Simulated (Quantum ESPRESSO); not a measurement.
# Bands by layer and vacuum level of monolayer T-TaS2, strain -2 %, part 3 of 4

How far below the vacuum do the levels of monolayer T-TaS2, strain -2 % lie, and where along the normal do they sit? The plain 1×1 cell leaves out the charge-density wave that the real sheet forms. Spin–orbit coupling is left out of the bands unless a step names it.

Quantum ESPRESSO 7.5; DFT, PBEsol, plane waves, ultrasoft GBRV pseudopotentials, scalar-relativistic.

So far: Starting point; Relaxing the atoms; Self-consistent run; Planar potential and vacuum level.

## Step 5: Bands by layer

The bands are solved at chosen points on the fixed potential, and their plane-wave coefficients give each state's share by layer.

bands.in reads:

```
&control
  calculation = 'bands'
  prefix = 'pes'
  outdir = './tmp'
  pseudo_dir = './pp'
  verbosity = 'high'
/
&system
  ibrav = 0
  nat = 3
  ntyp = 2
  ecutwfc = 40.0
  ecutrho = 200.0
  occupations = 'smearing'
  nbnd = 21
  smearing = 'fd'
  degauss = 0.00147
  nspin = 2
  starting_magnetization(2) = -0.046
/
&electrons
  conv_thr = 1.8e-08
  mixing_beta = 0.3
  electron_maxstep = 120
  mixing_mode = 'local-TF'
  diago_full_acc = .true.
/
ATOMIC_SPECIES
S 32.0600 s_pbesol_v1.4.uspp.F.UPF
Ta 180.9479 ta_pbesol_v1.uspp.F.UPF
CELL_PARAMETERS angstrom
 3.283000050 0.000000000 0.000000000
 -1.641500030 2.843160120 0.000000000
 0.000000000 0.000000000 17.929999740
ATOMIC_POSITIONS crystal
S 0.333333330 0.666666670 0.586338320
Ta 0.000000000 0.000000000 0.500000000
S 0.666666670 0.333333330 0.413661680
K_POINTS crystal
48
 0.33333333 0.33333333 0.00000000 1
 0.31666667 0.31666667 0.00000000 1
 0.30000000 0.30000000 0.00000000 1
 0.28333333 0.28333333 0.00000000 1
 0.26666667 0.26666667 0.00000000 1
 0.25000000 0.25000000 0.00000000 1
 ! [... 40 more points ...]
 0.36666667 0.26666667 0.00000000 1
 0.35000000 0.30000000 0.00000000 1
```

Command:

```sh
$ OMP_NUM_THREADS=1 mpirun -n 4 pw.x -nk 4 -in bands.in > bands.out
```

Log:

```text
[banner, memory and clock lines left out]
Program PWSCF v.7.5 starts

          URL

     Atomic positions and unit cell read from directory:
     ./tmp/pes.save/

     Message from routine setup:
     using ibrav=0 with symmetry is DISCOURAGED, use correct ibrav instead

     G-vector sticks info

     bravais-lattice index     =            0
     lattice parameter (alat)  =       6.2040  a.u.
     unit-cell volume          =    1129.4034 (a.u.)^3
     number of atoms/cell      =            3
     number of atomic types    =            2
     number of electrons       =        25.00
     number of Kohn-Sham states=           21
     kinetic-energy cutoff     =      40.0000  Ry
     charge density cutoff     =     200.0000  Ry
     Exchange-correlation= SLA  PW   PSX  PSC
                           (   1   4  10   8   0   0   0)

     celldm(1)=   6.203971  celldm(2)=   0.000000  celldm(3)=   0.000000
     celldm(4)=   0.000000  celldm(5)=   0.000000  celldm(6)=   0.000000

     crystal axes: (cart. coord. in units of alat)
               a(1) = (   1.000000   0.000000   0.000000 )
               a(2) = (  -0.500000   0.866025   0.000000 )
               a(3) = (   0.000000   0.000000   5.461468 )

     reciprocal axes: (cart. coord. in units 2 pi/alat)
               b(1) = (  1.000000  0.577351 -0.000000 )
               b(2) = (  0.000000  1.154701  0.000000 )
               b(3) = (  0.000000 -0.000000  0.183101 )

     PseudoPot. # 1 for S  read from file:
     ./pp/s_pbesol_v1.4.uspp.F.UPF
     Pseudo is Ultrasoft + core correction, Zval =  6.0
     Generated by new atomic code, or converted to UPF format
     Using radial grid of  907 points,  6 beta functions with:
                l(1) =   0
                l(2) =   0
                l(3) =   1
                l(4) =   1
                l(5) =   2
                l(6) =   2
     Q(r) pseudized with  8 coefficients,  rinner =    1.300   1.300   1.300
                                                       1.300   1.300

     PseudoPot. # 2 for Ta read from file:
     ./pp/ta_pbesol_v1.uspp.F.UPF
     Pseudo is Ultrasoft + core correction, Zval = 13.0
     Generated by new atomic code, or converted to UPF format
     Using radial grid of  921 points,  7 beta functions with:
                l(1) =   0
                l(2) =   0
                l(3) =   1
                l(4) =   1
                l(5) =   2
                l(6) =   2
                l(7) =   3
     Q(r) pseudized with  6 coefficients,  rinner =    1.300   1.300   1.300
                                                       1.300   1.300   1.300
                                                       1.300

     atomic species   valence    mass     pseudopotential
     S                 6.00    32.06000     S ( 1.00)
     Ta               13.00   180.94790     Ta( 1.00)

     Starting magnetic structure
     atomic species   magnetization
     S               0.000
     Ta             -0.046

     12 Sym. Ops., with inversion, found

                                    s                        frac. trans.

      isym =  1     identity

 cryst.   s( 1) = (     1          0          0      )
                  (     0          1          0      )
                  (     0          0          1      )

 cart.    s( 1) = (  1.0000000  0.0000000  0.0000000 )
                  (  0.0000000  1.0000000  0.0000000 )
                  (  0.0000000  0.0000000  1.0000000 )

      isym =  2     180 deg rotation - cart. axis [1,0,0]

 cryst.   s( 2) = (     1          0          0      )
                  (    -1         -1          0      )
                  (     0          0         -1      )

 cart.    s( 2) = (  1.0000000  0.0000000  0.0000000 )
                  (  0.0000000 -1.0000000  0.0000000 )
                  (  0.0000000  0.0000000 -1.0000000 )

      isym =  3     120 deg rotation - cryst. axis [0,0,1]

 cryst.   s( 3) = (     0          1          0      )
                  (    -1         -1          0      )
                  (     0          0          1      )

 cart.    s( 3) = ( -0.5000000 -0.8660258  0.0000000 )
                  (  0.8660250 -0.5000000  0.0000000 )
                  (  0.0000000  0.0000000  1.0000000 )

      isym =  4     120 deg rotation - cryst. axis [0,0,-1]

 cryst.   s( 4) = (    -1         -1          0      )
                  (     1          0          0      )
                  (     0          0          1      )

 cart.    s( 4) = ( -0.5000000  0.8660258  0.0000000 )
                  ( -0.8660250 -0.5000000  0.0000000 )
                  (  0.0000000  0.0000000  1.0000000 )

      isym =  5     180 deg rotation - cryst. axis [0,1,0]

 cryst.   s( 5) = (    -1         -1          0      )
[...]
cart.    s( 5) = ( -0.5000000 -0.8660258  0.0000000 )
[...]
isym =  6     180 deg rotation - cryst. axis [1,1,0]

 cryst.   s( 6) = (     0          1          0      )
[...]
cart.    s( 6) = ( -0.5000000  0.8660258  0.0000000 )
[...]
isym =  7     inversion

 cryst.   s( 7) = (    -1          0          0      )
[...]
cart.    s( 7) = ( -1.0000000 -0.0000000  0.0000000 )
[...]
isym =  8     inv. 180 deg rotation - cart. axis [1,0,0]

 cryst.   s( 8) = (    -1          0          0      )
[...]
cart.    s( 8) = ( -1.0000000 -0.0000000  0.0000000 )
[...]
isym =  9     inv. 120 deg rotation - cryst. axis [0,0,1]

 cryst.   s( 9) = (     0         -1          0      )
[...]
cart.    s( 9) = (  0.5000000  0.8660258  0.0000000 )
[...]
isym = 10     inv. 120 deg rotation - cryst. axis [0,0,-1]

 cryst.   s(10) = (     1          1          0      )
[...]
cart.    s(10) = (  0.5000000 -0.8660258  0.0000000 )
[...]
isym = 11     inv. 180 deg rotation - cryst. axis [0,1,0]

 cryst.   s(11) = (     1          1          0      )
                  (     0         -1          0      )
                  (     0          0          1      )

 cart.    s(11) = (  0.5000000  0.8660258  0.0000000 )
                  (  0.8660250 -0.5000000  0.0000000 )
                  (  0.0000000  0.0000000  1.0000000 )

      isym = 12     inv. 180 deg rotation - cryst. axis [1,1,0]

 cryst.   s(12) = (     0         -1          0      )
                  (    -1          0          0      )
                  (     0          0          1      )

 cart.    s(12) = (  0.5000000 -0.8660258  0.0000000 )
                  ( -0.8660250 -0.5000000  0.0000000 )
                  (  0.0000000  0.0000000  1.0000000 )

[...]
k(   44) = (   0.4166667   0.1666667   0.0000000), wk =   0.0208333
        k(   45) = (   0.4000000   0.2000000   0.0000000), wk =   0.0208333
        k(   46) = (   0.3833333   0.2333333   0.0000000), wk =   0.0208333
        k(   47) = (   0.3666667   0.2666667   0.0000000), wk =   0.0208333
        k(   48) = (   0.3500000   0.3000000   0.0000000), wk =   0.0208333

     Dense  grid:    53685 G-vectors     FFT dimensions: (  27,  27, 160)

     Smooth grid:    38633 G-vectors     FFT dimensions: (  25,  25, 144)

     Dynamical RAM for                 wfc:       1.55 MB

     Dynamical RAM for     wfc (w. buffer):       1.55 MB

     Dynamical RAM for           str. fact:       1.64 MB

     Dynamical RAM for           local pot:       0.00 MB

     Dynamical RAM for          nlocal pot:       4.49 MB

     Dynamical RAM for                qrad:       4.24 MB

     Dynamical RAM for          rho,v,vnew:      10.25 MB

     Dynamical RAM for           G-vectors:       3.37 MB

     Dynamical RAM for          h,s,v(r/c):       0.08 MB

     Dynamical RAM for          <psi|beta>:       0.02 MB

     Dynamical RAM for                 psi:       3.09 MB

     Dynamical RAM for                hpsi:       3.09 MB

     Dynamical RAM for                spsi:       3.09 MB

     Dynamical RAM for      wfcinit/wfcrot:       3.10 MB

     Dynamical RAM for           addusdens:      73.93 MB

     Generating pointlists ...
     new r_m :   0.3075 (alat units)  1.9077 (a.u.) for type    1
     new r_m :   0.3075 (alat units)  1.9077 (a.u.) for type    2

     The potential is recalculated from file :
     ./tmp/pes.save/charge-density

     negative rho (up, down):  4.901E-02 4.901E-02
     Starting wfcs are   21 randomized atomic wfcs

     Band Structure Calculation
     Davidson diagonalization with overlap

     Computing kpt #:     1  of    24 on this pool

     Computing kpt #:     2  of    24 on this pool

     Computing kpt #:     3  of    24 on this pool

     Computing kpt #:     4  of    24 on this pool

     Computing kpt #:     5  of    24 on this pool

     Computing kpt #:     6  of    24 on this pool

     Computing kpt #:     7  of    24 on this pool

     Computing kpt #:     8  of    24 on this pool

     Computing kpt #:     9  of    24 on this pool

     Computing kpt #:    10  of    24 on this pool

     Computing kpt #:    11  of    24 on this pool

     Computing kpt #:    12  of    24 on this pool

     Computing kpt #:    13  of    24 on this pool

     Computing kpt #:    14  of    24 on this pool

     Computing kpt #:    15  of    24 on this pool

     Computing kpt #:    16  of    24 on this pool

     Computing kpt #:    17  of    24 on this pool

     Computing kpt #:    18  of    24 on this pool

     Computing kpt #:    19  of    24 on this pool

     Computing kpt #:    20  of    24 on this pool

     Computing kpt #:    21  of    24 on this pool

     Computing kpt #:    22  of    24 on this pool

     Computing kpt #:    23  of    24 on this pool

     Computing kpt #:    24  of    24 on this pool

     ethr =  7.20E-11,  avg # of iterations = 58.2

     End of band structure calculation

 ------ SPIN UP ------------

          k = 0.3333 0.5774 0.0000 (  4788 PWs)   bands (ev):

   -68.3780 -35.0509 -35.0508 -34.7995 -12.4888 -12.4888  -5.3066  -5.1591
    -5.1591  -3.4032  -3.4032  -3.2775   1.9216   1.9216   1.9532   4.8634
     4.8634   6.6354   8.7460   8.9712   8.9712

          k = 0.3167 0.5485 0.0000 (  4804 PWs)   bands (ev):

   -68.3781 -35.0680 -35.0320 -34.7999 -12.5344 -12.4566  -5.4637  -5.1591
    -4.9625  -3.5123  -3.3722  -3.2002   1.7434   1.7696   2.3086   4.5912
     5.1333   6.6507   8.5235   8.7698   9.2914

          k = 0.3000 0.5196 0.0000 (  4804 PWs)   bands (ev):

   -68.3783 -35.0811 -35.0127 -34.8009 -12.5813 -12.4532  -5.6143  -5.1480
    -4.7047  -3.6306  -3.3805  -3.0751   1.5732   1.6317   2.6838   4.3202
     5.4027   6.6883   8.2411   8.4746   9.5471

          k = 0.2833 0.4907 0.0000 (  4814 PWs)   bands (ev):

   -68.3787 -35.0899 -34.9932 -34.8027 -12.6287 -12.4832  -5.6987  -5.1319
    -4.4438  -3.7168  -3.4329  -2.9322   1.4273   1.5081   3.0340   4.0761
     5.6443   6.7421   7.9850   8.1499   9.1071

          k = 0.2667 0.4619 0.0000 (  4800 PWs)   bands (ev):

   -68.3794 -35.0936 -34.9737 -34.8051 -12.6757 -12.5487  -5.7113  -5.1174
    -4.1900  -3.7572  -3.5270  -2.7757   1.2969   1.3982   3.3156   3.8854
     5.8191   6.8124   7.7841   7.8551   8.6721

          k = 0.2500 0.4330 0.0000 (  4816 PWs)   bands (ev):

   -68.3802 -35.0922 -34.9547 -34.8085 -12.7216 -12.6489  -5.6520  -5.1086
    -3.9653  -3.7441  -3.6426  -2.6080   1.1709   1.3013   3.4617   3.7828
     5.8793   6.8997   7.6295   7.6610   8.2928

          k = 0.2333 0.4041 0.0000 (  4812 PWs)   bands (ev):

   -68.3812 -35.0854 -34.9361 -34.8126 -12.7799 -12.7659  -5.5248  -5.1043
    -3.9222  -3.6759  -3.6258  -2.4326   1.0414   1.2173   3.4623   3.7493
     5.8015   6.9861   7.4556   7.5920   8.0248

          k = 0.2167 0.3753 0.0000 (  4822 PWs)   bands (ev):

   -68.3824 -35.0735 -34.9185 -34.8174 -12.9361 -12.8082  -5.3372  -5.0987
    -4.0891  -3.5571  -3.4451  -2.2543   0.9078   1.1472   3.4096   3.6896
     5.6111   6.9918   7.3030   7.4847   7.8860

          k = 0.2000 0.3464 0.0000 (  4812 PWs)   bands (ev):

[...]
5.3531   6.7843   7.2758   7.3135   7.7042

          k = 0.1833 0.3175 0.0000 (  4824 PWs)   bands (ev):

[...]
5.0626   6.4939   6.9964   7.4170   7.4548

          k = 0.1667 0.2887 0.0000 (  4844 PWs)   bands (ev):

[...]
4.7639   6.2031   6.6944   7.1898   7.5552

          k = 0.1500 0.2598 0.0000 (  4822 PWs)   bands (ev):

[...]
4.4767   5.9296   6.3970   6.9353   7.6981

          k = 0.1333 0.2309 0.0000 (  4822 PWs)   bands (ev):

[...]
4.2210   5.6789   6.1173   6.6952   7.8137

          k = 0.1167 0.2021 0.0000 (  4823 PWs)   bands (ev):

[...]
4.0357   5.4529   5.8618   6.4708   7.7556

          k = 0.1000 0.1732 0.0000 (  4807 PWs)   bands (ev):

[...]
4.1375   5.2523   5.6333   6.2606   7.4351

          k = 0.0833 0.1443 0.0000 (  4805 PWs)   bands (ev):

[...]
4.2294   5.0768   5.4337   6.0632   7.0994

[...]
------ SPIN DOWN ----------

[...]
k = 0.4667 0.3464 0.0000 (  4834 PWs)   bands (ev):

[...]
5.0613   5.4221   6.8360   7.6629   8.6901

          k = 0.4500 0.3753 0.0000 (  4824 PWs)   bands (ev):

[...]
5.1597   5.7419   6.9318   8.0273   8.7820

          k = 0.4333 0.4041 0.0000 (  4824 PWs)   bands (ev):

[...]
5.2626   6.1268   7.0269   8.4498   8.6829

          k = 0.4167 0.4330 0.0000 (  4828 PWs)   bands (ev):

[...]
5.3474   6.5549   7.0611   8.5999   8.8877

          k = 0.4000 0.4619 0.0000 (  4808 PWs)   bands (ev):

   -68.3787 -35.1165 -34.9632 -34.8027 -12.7724 -12.3379  -6.1368  -5.0029
    -4.0934  -3.6288  -3.5385  -2.7491   0.6046   2.5797   2.8994   4.1877
     5.3939   6.9920   7.0106   8.6565   9.1782

          k = 0.3833 0.4907 0.0000 (  4808 PWs)   bands (ev):

   -68.3784 -35.1021 -34.9860 -34.8014 -12.6918 -12.3695  -5.9391  -5.0636
    -4.3298  -3.5911  -3.5840  -2.8762   0.9082   2.4251   2.6544   4.2546
     5.3804   6.8575   7.4809   8.8074   9.3164

          k = 0.3667 0.5196 0.0000 (  4820 PWs)   bands (ev):

   -68.3781 -35.0862 -35.0090 -34.8004 -12.6134 -12.4056  -5.7218  -5.1117
    -4.6469  -3.5359  -3.5207  -3.0234   1.2297   2.2564   2.4059   4.4037
     5.2859   6.7313   7.9541   8.9606   9.3083

          k = 0.3500 0.5485 0.0000 (  4810 PWs)   bands (ev):

   -68.3779 -35.0690 -35.0308 -34.7997 -12.5434 -12.4456  -5.4911  -5.1438
    -4.9518  -3.4630  -3.4444  -3.1765   1.5715   2.0856   2.1653   4.6137
     5.1062   6.6568   8.4148   9.0334   9.1296

     XML data file, pseudopotentials, collected wavefunctions

                                        0.00s GPU  (    1393 calls)
```

Run time: 42 s. Hardware: 4 MPI ranks of Intel Xeon at 2.70GHz, shared host.

A(k,E), total, spin up over k along the path and E. Zero: Fermi level.

Values in eV⁻¹, 12 rows by 16 columns, each cell a mean:
```
1.1 0.5 0.2 0.9 1.5 2.1 2.9 2.6 1.3 1.4 1.5 0.5 0.7 1.0 0.9 1.1
0.1 1.3 1.7 1.1 0.5 0.4 0.1 0.2 0.8 0.5 0.2 1.3 1.7 1.5 0.7 0.1
1.6 0.1 0.1 0.6 0.7 0.1 0.1 0.1 0.2 1.3 1.7 0.6 0.1 0.3 1.2 2.0
1.2 1.8 1.5 1.0 1.2 1.6 0.4 1.2 1.7 0.6 0.1 0.0 0.0 0.0 0.3 0.8
0.0 0.1 0.3 0.9 1.0 1.2 2.9 1.7 0.9 0.5 0.1 0.0 0.0 0.4 0.7 0.1
0.0 0.0 0.0 0.1 0.2 1.2 1.4 1.6 0.7 0.6 0.9 1.0 0.9 0.5 0.0 0.0
0.1 0.1 0.6 1.0 1.7 1.5 0.3 0.8 1.7 1.7 1.4 1.0 1.0 0.5 0.1 0.1
1.3 1.1 1.0 1.8 1.3 0.6 1.1 0.7 1.1 1.0 1.0 1.1 1.0 1.5 1.3 1.3
1.5 2.4 2.0 0.8 0.9 1.4 1.5 1.5 0.8 1.0 1.3 1.7 1.7 1.8 2.3 1.6
2.1 1.2 1.7 2.1 1.1 0.1 0.1 0.1 0.6 1.5 1.3 1.0 1.0 1.0 1.1 2.1
0.7 0.9 0.4 0.1 0.6 0.9 0.9 0.9 0.9 0.3 0.7 0.6 0.1 0.3 0.9 0.7
0.0 0.0 0.0 0.0 0.0 0.0 0.1 0.1 0.0 0.0 0.0 0.3 0.9 0.7 0.1 0.0
```
Columns: k along the path (Å⁻¹) from 0 to 3.02; rows upwards: E (eV) from -7.7 to 4.59.

A(k,E), total, spin dn over k along the path and E. Zero: Fermi level.

Values in eV⁻¹, 12 rows by 16 columns, each cell a mean:
```
1.1 0.5 0.2 0.9 1.5 2.1 2.9 2.6 1.3 1.4 1.5 0.5 0.7 1.0 0.9 1.1
0.1 1.3 1.7 1.1 0.5 0.4 0.1 0.2 0.8 0.5 0.2 1.3 1.7 1.5 0.7 0.1
1.6 0.1 0.1 0.6 0.7 0.1 0.1 0.1 0.2 1.3 1.7 0.6 0.1 0.3 1.2 2.0
1.2 1.8 1.5 1.0 1.2 1.6 0.4 1.2 1.7 0.6 0.1 0.0 0.0 0.0 0.3 0.8
0.0 0.1 0.3 0.9 1.0 1.2 2.9 1.7 0.9 0.5 0.1 0.0 0.0 0.4 0.7 0.1
0.0 0.0 0.0 0.1 0.2 1.2 1.4 1.6 0.7 0.6 0.9 1.0 0.9 0.5 0.0 0.0
0.1 0.1 0.6 1.0 1.7 1.5 0.3 0.8 1.7 1.7 1.4 1.0 1.0 0.5 0.1 0.1
1.3 1.1 1.0 1.8 1.3 0.6 1.1 0.7 1.1 1.0 1.0 1.1 1.0 1.5 1.3 1.3
1.5 2.4 2.0 0.8 0.9 1.4 1.5 1.5 0.8 1.0 1.3 1.7 1.7 1.8 2.3 1.6
2.1 1.2 1.7 2.1 1.1 0.1 0.1 0.1 0.6 1.5 1.3 1.0 1.0 1.0 1.1 2.1
0.7 0.9 0.4 0.1 0.6 0.9 0.9 0.9 0.9 0.3 0.7 0.6 0.1 0.3 0.9 0.7
0.0 0.0 0.0 0.0 0.0 0.0 0.1 0.1 0.0 0.0 0.0 0.3 0.9 0.7 0.1 0.0
```
Columns: k along the path (Å⁻¹) from 0 to 3.02; rows upwards: E (eV) from -7.7 to 4.59.

(Continued in part 4 of 4.)

[Logs are printed without paths, hosts, clocks, repeated set-up lines and the standing remarks that a program may print on its own settings, such as how far it seeks lower states.]

[Hosts, paths, dates, database ids (printed as entryN), source tags and the programs' standing remarks are cut or masked in the printed files.]

[Maps of the electrostatic potential energy from the unnamed code leave out the sawtooth potential of an applied field or a dipole correction, so their vacuum need not be flat; work functions include it.]
